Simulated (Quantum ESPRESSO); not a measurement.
# BeSe (F-43m): how dense a q mesh, part 2 of 4

Aim: what coarser q meshes make of the phonon bands of BeSe (F-43m).

Quantum ESPRESSO 7.5; DFT LDA, scalar-relativistic, plane waves, GBRV ultrasoft pseudopotentials.

So far. Step 2 (A first look): A gap of 2.4 eV opens on this mesh, so the crystal is taken as an insulator; the start stands at 0.81 GPa. Step 4 (Ground state): The cell stands at 0.004 GPa, close enough for phonons. The relaxed cell has a = 5.085 Å (conventional setting).

The database entry behind the starting cell differs from later determinations by our own check (about 1.3 % short), so it need not match the best structure at ambient conditions.

### 5. Linear response on the mesh

Linear response treats each wavevector in the unit cell, with no supercell; the 4×4×4 mesh fixes the range of the force constants to be had.

Input file ph.in:

```
phonons
&INPUTPH
  prefix = 'x'
  outdir = './tmp'
  fildyn = 'x.dyn'
  tr2_ph = 1.0d-18
  epsil  = .true.
  ldisp  = .true.
  nq1    = 4
  nq2    = 4
  nq3    = 4
/
```

Command:

```
> OMP_NUM_THREADS=1 mpirun -n 4 ph.x -nk 4 -in ph.in > ph.out
```

Numbers of over 12 decimals in the logs are rounded to 6 here.

The program printed:

```text
[banners, grids, parts of the stress and lines that vanish by symmetry left out]
[banner, memory and clock lines left out]
Program PHONON v.7.5

[...]
Exchange-correlation= PZ
                           (   1   1   0   0   0   0   0)
[...]
(   8 q-points):
[...]
kinetic-energy cut-off    =      45.0000  Ry
     charge density cut-off    =     270.0000  Ry
     convergence threshold     =      1.0E-18
[...]
Exchange-correlation= PZ
                           (   1   1   0   0   0   0   0)
[...]
q = (   0.0000000   0.0000000   0.0000000 )
     25 Sym.Ops. (with q -> -q+G )
     G cutoff =  631.4108  (  16529 G-vectors)     FFT grid: ( 36, 36, 36)
     G cutoff =  420.9406  (   9185 G-vectors)  smooth grid: ( 30, 30, 30)
     number of k points=    29
[...]
Mode symmetry, T_d (-43m)  point group:
[...]
Dielectric constant
[...]
End of electric fields calculation
          Dielectric constant in cartesian axis
          (       6.196418018       0.000000000       0.000000000 )
          (       0.000000000       6.196418018       0.000000000 )
          (       0.000000000       0.000000000       6.196418018 )
          Effective charges (d Force / dE) in cartesian axis without acoustic sum rule applied (asr)
           atom    1  Be    Mean Z*:        1.49160
      Ex  (        1.49160        0.00000       -0.00000 )
      Ey  (       -0.00000        1.49160       -0.00000 )
      Ez  (       -0.00000        0.00000        1.49160 )
           atom    2  Se    Mean Z*:       -1.49415
      Ex  (       -1.49415       -0.00000       -0.00000 )
      Ey  (       -0.00000       -1.49415       -0.00000 )
      Ez  (       -0.00000       -0.00000       -1.49415 )
          Effective charges Sum: Mean:       -0.00255
[...]
Effective charges (d Force / dE) in cartesian axis with asr applied:
           atom    1  Be    Mean Z*:        1.49288
[...]
atom    2  Se    Mean Z*:       -1.49288
[...]
Representation #   1 modes #   1   2   3
[...]
End of self-consistent calculation
     Convergence has been achieved
     Representation #   2 modes #   4   5   6
[...]
End of self-consistent calculation
     Convergence has been achieved
[...]
Dielectric constant in cartesian axis
          (       6.196418018       0.000000000       0.000000000 )
          (       0.000000000       6.196418018       0.000000000 )
          (       0.000000000       0.000000000       6.196418018 )
          Effective charges (d Force / dE) in cartesian axis without acoustic sum rule applied (asr)
           atom    1  Be    Mean Z*:        1.49160
      Ex  (        1.49160        0.00000       -0.00000 )
      Ey  (       -0.00000        1.49160       -0.00000 )
      Ez  (       -0.00000        0.00000        1.49160 )
           atom    2  Se    Mean Z*:       -1.49415
      Ex  (       -1.49415       -0.00000       -0.00000 )
      Ey  (       -0.00000       -1.49415       -0.00000 )
      Ez  (       -0.00000       -0.00000       -1.49415 )
          Effective charges Sum: Mean:       -0.00255
[...]
Effective charges (d Force / dE) in cartesian axis with asr applied:
           atom    1  Be    Mean Z*:        1.49288
[...]
atom    2  Se    Mean Z*:       -1.49288
[...]
Effective charges (d P / du) in cartesian axis
[...]
q = (    0.000000000   0.000000000   0.000000000 )
[...]
freq (    1) =      -0.209820 [THz] =      -6.998858 [cm-1]
     freq (    2) =      -0.209820 [THz] =      -6.998858 [cm-1]
     freq (    3) =      -0.209820 [THz] =      -6.998858 [cm-1]
     freq (    4) =      15.675736 [THz] =     522.886268 [cm-1]
     freq (    5) =      15.675736 [THz] =     522.886268 [cm-1]
     freq (    6) =      15.675736 [THz] =     522.886268 [cm-1]
[...]
Mode symmetry, T_d (-43m)  point group:
     freq (   1-   3) =         -7.0  [cm-1]   --> T_2  G_15 P_4   I+R
     freq (   4-   6) =        522.9  [cm-1]   --> T_2  G_15 P_4   I+R
[...]
Mode symmetry, C_3v (3m)   point group:
[...]
Representation #   1 mode #   1
[...]
End of self-consistent calculation
     Convergence has been achieved
     Representation #   2 mode #   2
[...]
End of self-consistent calculation
     Convergence has been achieved
     Representation #   3 modes #   3   4
[...]
Convergence has been achieved
     Representation #   4 modes #   5   6
[...]
Convergence has been achieved
[...]
q = (   -0.250000000   0.250000000  -0.250000000 )
[...]
freq (    1) =       2.308103 [THz] =      76.990023 [cm-1]
     freq (    2) =       2.308103 [THz] =      76.990023 [cm-1]
     freq (    3) =       4.788580 [THz] =     159.729850 [cm-1]
     freq (    4) =      15.385396 [THz] =     513.201582 [cm-1]
     freq (    5) =      15.385396 [THz] =     513.201582 [cm-1]
     freq (    6) =      17.409517 [THz] =     580.718980 [cm-1]
[...]
Mode symmetry, C_3v (3m)   point group:
     freq (   1-   2) =         77.0  [cm-1]   --> E    L_3
     freq (   3-   3) =        159.7  [cm-1]   --> A_1  L_1
     freq (   4-   5) =        513.2  [cm-1]   --> E    L_3
     freq (   6-   6) =        580.7  [cm-1]   --> A_1  L_1
[...]
Mode symmetry, C_3v (3m)   point group:
[...]
Representation #   1 mode #   1
[...]
Convergence has been achieved
     Representation #   2 mode #   2
[...]
Convergence has been achieved
     Representation #   3 modes #   3   4
[...]
Convergence has been achieved
     Representation #   4 modes #   5   6
[...]
Convergence has been achieved
[...]
q = (    0.500000000  -0.500000000   0.500000000 )
[...]
freq (    1) =       2.955806 [THz] =      98.595085 [cm-1]
     freq (    2) =       2.955806 [THz] =      98.595085 [cm-1]
[...]
Mode symmetry, C_3v (3m)   point group:
     freq (   1-   2) =         98.6  [cm-1]   --> E    L_3
     freq (   3-   3) =        221.7  [cm-1]   --> A_1  L_1
     freq (   4-   5) =        511.2  [cm-1]   --> E    L_3
     freq (   6-   6) =        580.2  [cm-1]   --> A_1  L_1
[...]
Mode symmetry, C_2v (mm2)  point group:
[...]
Convergence has been achieved
[...]
Convergence has been achieved
[...]
Convergence has been achieved
[...]
Convergence has been achieved
[...]
q = (    0.000000000   0.500000000   0.000000000 )
[...]
Mode symmetry, C_2v (mm2)  point group:
     freq (   1-   1) =        107.0  [cm-1]   --> B_1  D_3  S_3
     freq (   2-   2) =        107.0  [cm-1]   --> B_2  D_4  S_4
     freq (   3-   3) =        161.7  [cm-1]   --> A_1  D_1  S_1
     freq (   4-   4) =        495.5  [cm-1]   --> B_1  D_3  S_3
     freq (   5-   5) =        495.5  [cm-1]   --> B_2  D_4  S_4
     freq (   6-   6) =        599.3  [cm-1]   --> A_1  D_1  S_1
[...]
Mode symmetry, C_s (m)     point group:
[...]
q = (    0.750000000  -0.250000000   0.750000000 )
[...]
Mode symmetry, C_s (m)     point group:
     freq (   1-   1) =        125.0  [cm-1]   --> A''
     freq (   2-   2) =        159.2  [cm-1]   --> A'
     freq (   3-   3) =        204.5  [cm-1]   --> A'
     freq (   4-   4) =        491.7  [cm-1]   --> A''
     freq (   5-   5) =        499.1  [cm-1]   --> A'
     freq (   6-   6) =        573.6  [cm-1]   --> A'
[...]
Mode symmetry, C_s (m)     point group:
[...]
q = (    0.500000000   0.000000000   0.500000000 )
[...]
Mode symmetry, C_s (m)     point group:
     freq (   1-   1) =        111.4  [cm-1]   --> A''
     freq (   2-   2) =        157.3  [cm-1]   --> A'
     freq (   3-   3) =        189.6  [cm-1]   --> A'
     freq (   4-   4) =        502.7  [cm-1]   --> A''
     freq (   5-   5) =        511.0  [cm-1]   --> A'
     freq (   6-   6) =        552.3  [cm-1]   --> A'
[...]
Mode symmetry, D_2d (-42m) point group:
[...]
Representation #   3 modes #   3   4
[...]
Convergence has been achieved
     Representation #   4 modes #   5   6
[...]
Convergence has been achieved
[...]
q = (    0.000000000  -1.000000000   0.000000000 )
[...]
freq (    5) =      14.399539 [THz] =     480.316924 [cm-1]
     freq (    6) =      18.658996 [THz] =     622.397114 [cm-1]
[...]
Mode symmetry, D_2d (-42m) point group:
     freq (   1-   2) =        138.4  [cm-1]   --> E    X_5  W_3
     freq (   3-   3) =        223.3  [cm-1]   --> A_1  X_1  W_1
     freq (   4-   5) =        480.3  [cm-1]   --> E    X_5  W_3
     freq (   6-   6) =        622.4  [cm-1]   --> B_2  X_3  W_2
[...]
Mode symmetry, S_4 (-4)    point group:
[...]
Convergence has been achieved
[...]
Convergence has been achieved
[...]
Convergence has been achieved
[...]
Convergence has been achieved
     Representation #   5 mode #   5
[...]
End of self-consistent calculation
     Convergence has been achieved
     Representation #   6 mode #   6
[...]
End of self-consistent calculation
     Convergence has been achieved
[...]
q = (   -0.500000000  -1.000000000   0.000000000 )
[...]
freq (    1) =       4.889155 [THz] =     163.084649 [cm-1]
     freq (    2) =       5.218947 [THz] =     174.085349 [cm-1]
     freq (    3) =       5.937766 [THz] =     198.062539 [cm-1]
     freq (    4) =      14.428557 [THz] =     481.284851 [cm-1]
     freq (    5) =      15.488047 [THz] =     516.625624 [cm-1]
     freq (    6) =      16.321141 [THz] =     544.414659 [cm-1]
[...]
Mode symmetry, S_4 (-4)    point group:
     freq (   1-   1) =        163.1  [cm-1]   --> E*   W_2
     freq (   2-   2) =        174.1  [cm-1]   --> B    W_3
     freq (   3-   3) =        198.1  [cm-1]   --> A    W_1
     freq (   4-   4) =        481.3  [cm-1]   --> B    W_3
     freq (   5-   5) =        516.6  [cm-1]   --> E*   W_2
     freq (   6-   6) =        544.4  [cm-1]   --> E    W_4
```

The job ended after 16 min (4 MPI ranks of Arm Neoverse V2, shared host; 63 min of CPU time).

Read from the output:

* miss of the charge sum rule: 0.002550 e
* largest acoustic frequency at the zone centre before the sum rule: -7 cm⁻¹
* highest optical zone-centre mode (no LO-TO term): 522.9 cm⁻¹
* lowest optical zone-centre mode: 522.9 cm⁻¹
* mean high-frequency dielectric constant: 6.196
* largest Born charge in size (third of the trace): 1.494 e
* lowest mode on the q mesh (acoustic ones at the zone centre apart): 76.99 cm⁻¹

Frequencies (cm⁻¹) at each irreducible wavevector; negative means imaginary. Frequencies by wavevector:

```
  q (fractions)  star  mode 1  mode 2  mode 3  mode 4  mode 5  mode 6
          0 0 0     1      -7      -7      -7   522.9   522.9   522.9
       0 0 0.25     8   76.99   76.99   159.7   513.2   513.2   580.7
       0 0 -0.5     4    98.6    98.6   221.7   511.2   511.2   580.2
    0 0.25 0.25     6     107     107   161.7   495.5   495.5   599.3
    0 0.25 -0.5    24     125   159.2   204.5   491.7   499.1   573.6
   0 0.25 -0.25    12   111.4   157.3   189.6   502.7     511   552.3
    0 -0.5 -0.5     3   138.4   138.4   223.3   480.3   480.3   622.4
0.25 -0.5 -0.25     6   163.1   174.1   198.1   481.3   516.6   544.4
```

Born charge (rows field, columns displacement), before the sum rule (e), principal values of the symmetric part by kind of site:

```csv
atom,atoms with these values,low,middle,high,mean
Be1,1,1.49,1.49,1.49,1.49
Se2,1,-1.49,-1.49,-1.49,-1.49
```

In full for Be1:

```
1.49 0.00 0.00
0.00 1.49 0.00
0.00 0.00 1.49
```

High-frequency dielectric tensor:

```
6.20 0.00 0.00
0.00 6.20 0.00
0.00 0.00 6.20
```

The acoustic modes at Γ come out as far as 7.0 cm⁻¹ from zero, where they should vanish, a small numerical error; the Born charges miss their sum rule by 0.0026 e, which is good.

### 6. Force constants in real space

The dynamical matrices of the mesh are Fourier-transformed to force constants in real space, after the long-range dipole part is taken out.

Input file q2r.in:

```
&INPUT
  fildyn = 'x.dyn'
  zasr   = 'simple'
  flfrc  = 'x.fc'
/
```

Command:

```
> q2r.x < q2r.in > q2r.out
```

The program printed:

```text
[banners, grids, parts of the stress and lines that vanish by symmetry left out]
[banner, memory and clock lines left out]
Program Q2R v.7.5

  reading grid info from file x.dyn0

  reading force constants from file x.dyn1
 macroscopic fields = T
   6.19642   0.00000   0.00000
   0.00000   6.19642   0.00000
[...]
na=            1
[...]
na=            2
[...]
-0.00000  -1.49415  -0.00000
  -0.00000  -0.00000  -1.49415
  alpha Ewald:    2.338559
  nqs=            1
 q=   0.00000000  0.00000000  0.00000000
  reading force constants from file x.dyn2
  alpha Ewald:    2.338559
  nqs=            8
 q=  -0.25000000  0.25000000 -0.25000000
[...]
reading force constants from file x.dyn7
  alpha Ewald:    2.338559
  nqs=            3
[...]
reading force constants from file x.dyn8
  alpha Ewald:    2.338559
  nqs=            6
[...]
q=   0.00000000 -0.50000000 -1.00000000
 q=   0.00000000  0.50000000 -1.00000000

      q-space grid ok, #points =   64

      fft-check success (sum of imaginary terms < 10^-12)
```

Run time: 0.49 s. Hardware: 1 thread.

### 7. Dispersion

From the force constants any wavevector is cheap; points of the mesh come back as solved, but for the sum rule and, in polar crystals, the LO-TO term at Γ; the rest is interpolation.

Input file matdyn.in:

```
&INPUT
  asr              = 'simple'
  flfrc            = 'x.fc'
  flfrq            = 'x.freq'
  flvec            = 'x.modes'
  q_in_band_form   = .true.
  q_in_cryst_coord = .true.
/
8
  0.0000000   0.0000000   0.0000000  12  ! GAMMA
 -0.0000000   0.5000000   0.5000000  12  ! X
 -0.0000000   0.6250000   0.3750000   1  ! U
 -0.3750000   0.3750000   0.0000000  12  ! K
  0.0000000   0.0000000   0.0000000  12  ! GAMMA
 -0.0000000   0.5000000   0.0000000  12  ! L
 -0.2500000   0.5000000   0.2500000  12  ! W
 -0.0000000   0.5000000   0.5000000   1  ! X
```

Command:

```
> matdyn.x -in matdyn.in > matdyn.out
```

The program printed:

```text
[banner, memory and clock lines left out]
Program MATDYN v.7.5

 mass for atomic type   1 not given; uses mass from file x.fc
 mass for atomic type   2 not given; uses mass from file x.fc
```

Elapsed: 0.5 s, on 1 thread.

Read from the output:

```
lowest frequency on the path : 0 cm⁻¹
```

Matdyn.x, sum rule simple. The phonon branches at the labelled points (cm⁻¹):

| point | branch 1 | branch 2 | branch 3 | branch 4 | branch 5 | branch 6 |
| --- | --- | --- | --- | --- | --- | --- |
| Γ | 0 | 0 | 0 | 523 | 523 | 583 |
| halfway | 107 | 107 | 162 | 496 | 496 | 599 |
| X | 138 | 138 | 223 | 480 | 480 | 622 |
| halfway | 138 | 153 | 219 | 482 | 483 | 608 |
| U | 134 | 178 | 207 | 488 | 488 | 577 |
| jump to K | 134 | 178 | 207 | 488 | 488 | 577 |
| halfway | 91 | 127 | 166 | 510 | 515 | 565 |
| Γ | 0 | 0 | 0 | 523 | 523 | 583 |
| halfway | 77 | 77 | 160 | 513 | 513 | 581 |
| L | 99 | 99 | 222 | 511 | 511 | 580 |
| halfway | 126 | 153 | 210 | 494 | 514 | 554 |
| W | 163 | 174 | 198 | 481 | 517 | 544 |
| halfway | 151 | 152 | 215 | 481 | 489 | 593 |
| X | 138 | 138 | 223 | 480 | 480 | 622 |

The phonon branches as a text plot (rows in cm⁻¹):

```
    610 |      **********                                     ***
    584 |******          *       *******************         *
    558 |                 *******                   ****** **
    532 |***                       *******                *
    506 |   ****            ********      ********************
    480 |       ************                           **********
    454 |
    428 |
    402 |
    376 |
    350 |
    324 |
    298 |
    272 |
    246 |
    220 |         ********                      *******      ****
    195 |        *        *****               **       ******
    169 |      **       **  *****           **         *******
    143 |     *   **********   * *         *         *****   ****
    117 |    * ***          *** ***       *        ****
     91 |   * *                ** **     *   *******
     65 |  ***                   ****   * ***
     39 | **                       **** **
     13 |**                          ***
         Γ           X  U|K            Γ         L        W     X
```

All branches are real along the path.

### 8. Density of states

Sums over the zone need many more wavevectors than were solved, so the interpolation is sampled on a dense mesh.

Input file matdyn.in:

```
&INPUT
  asr    = 'simple'
  flfrc  = 'x.fc'
  dos    = .true.
  fldos  = 'x.dos'
  nk1    = 15
  nk2    = 15
  nk3    = 15
  deltaE = 1.0
/
```

Command:

```
> matdyn.x -in matdyn.in > matdyn.out
```

The program printed:

```text
[banner, memory and clock lines left out]
Program MATDYN v.7.5

 mass for atomic type   1 not given; uses mass from file x.fc
 mass for atomic type   2 not given; uses mass from file x.fc
```

The job ended after 4.4 s (1 thread).

This step gave:

```
share of modes beyond 3i cm⁻¹ on the dense interpolated mesh : 0
zero-point energy per atom                                   : 62.6 meV
heat capacity at 300 K                                       : 19.47 J/(mol atoms K)
vibrational entropy at 300 K                                 : 21.37 J/(mol atoms K)
```

The phonon density of states has structure finer than the step of the table below, so its rows give means over 20 cm⁻¹, whole bins alone (the curve runs from 0 to 620 cm⁻¹). Peaks (cm⁻¹: height): total 140.0: 0.0344, 204.0: 0.0457, 484.0: 0.0581, 512.0: 0.106, 576.0: 0.0265; Be 484.0: 0.0535, 512.0: 0.0983, 576.0: 0.0258; Se 140.0: 0.0319, 204.0: 0.0451, 512.0: 0.00806.

Tetrahedra. Phonon density of states against wavenumber; means over each step; values in 1/cm⁻¹/cell:

```
wavenumber (cm⁻¹)    total       Be       Se
               20   1.7e-4   1.7e-5   1.5e-4
               40  0.00101   1.0e-4   9.1e-4
               60  0.00268   2.6e-4  0.00242
               80  0.00608   5.6e-4  0.00552
              100   0.0166  0.00142   0.0152
              120   0.0256  0.00203   0.0236
              140   0.0296  0.00213   0.0274
              160   0.0195  0.00124   0.0183
              180   0.0126   6.4e-4   0.0120
              200   0.0271   4.2e-4   0.0267
              220  0.00897   7.9e-5  0.00889
              240        0        0        0
              260        0        0        0
              280        0        0        0
              300        0        0        0
              320        0        0        0
              340        0        0        0
              360        0        0        0
              380        0        0        0
              400        0        0        0
              420        0        0        0
              440        0        0        0
              460        0        0        0
              480   0.0214   0.0198  0.00168
              500   0.0489   0.0452  0.00372
              520   0.0292   0.0269  0.00230
              540  0.00113  0.00112   1.1e-5
              560   0.0209   0.0206   3.2e-4
              580   0.0212   0.0204   7.2e-4
              600  0.00581  0.00569   1.2e-4
```

Harmonic thermodynamic functions per atom, summed over the density of states scaled to three modes an atom; melting is ignored. Thermodynamic functions:

```csv
T (K),F_vib (meV/atom),S (J/mol-atom/K),C_V (J/mol-atom/K)
0,62.6,0,0
50,62.41,1.448,3.735
100,60.55,5.832,8.997
200,50.05,14.23,15.58
300,31.48,21.37,19.47
400,6.18,27.28,21.5
500,-24.73,32.21,22.61
600,-60.34,36.4,23.27
700,-99.98,40.02,23.69
800,-143.1,43.2,23.97
900,-189.4,46.04,24.17
1000,-238.5,48.59,24.31
```

At 300 K the heat capacity has reached 78 % of the Dulong-Petit value.

[end of part 2 of 4]

[Host names and launcher messages were left out of these logs when they were recorded.]

[Logs are printed without paths, hosts, clocks, repeated set-up lines and the standing remarks that a program may print on its own settings, such as how far it seeks lower states.]

[Hosts, paths, dates, database ids (printed as entryN), source tags and the programs' standing remarks are cut or masked in the printed files.]
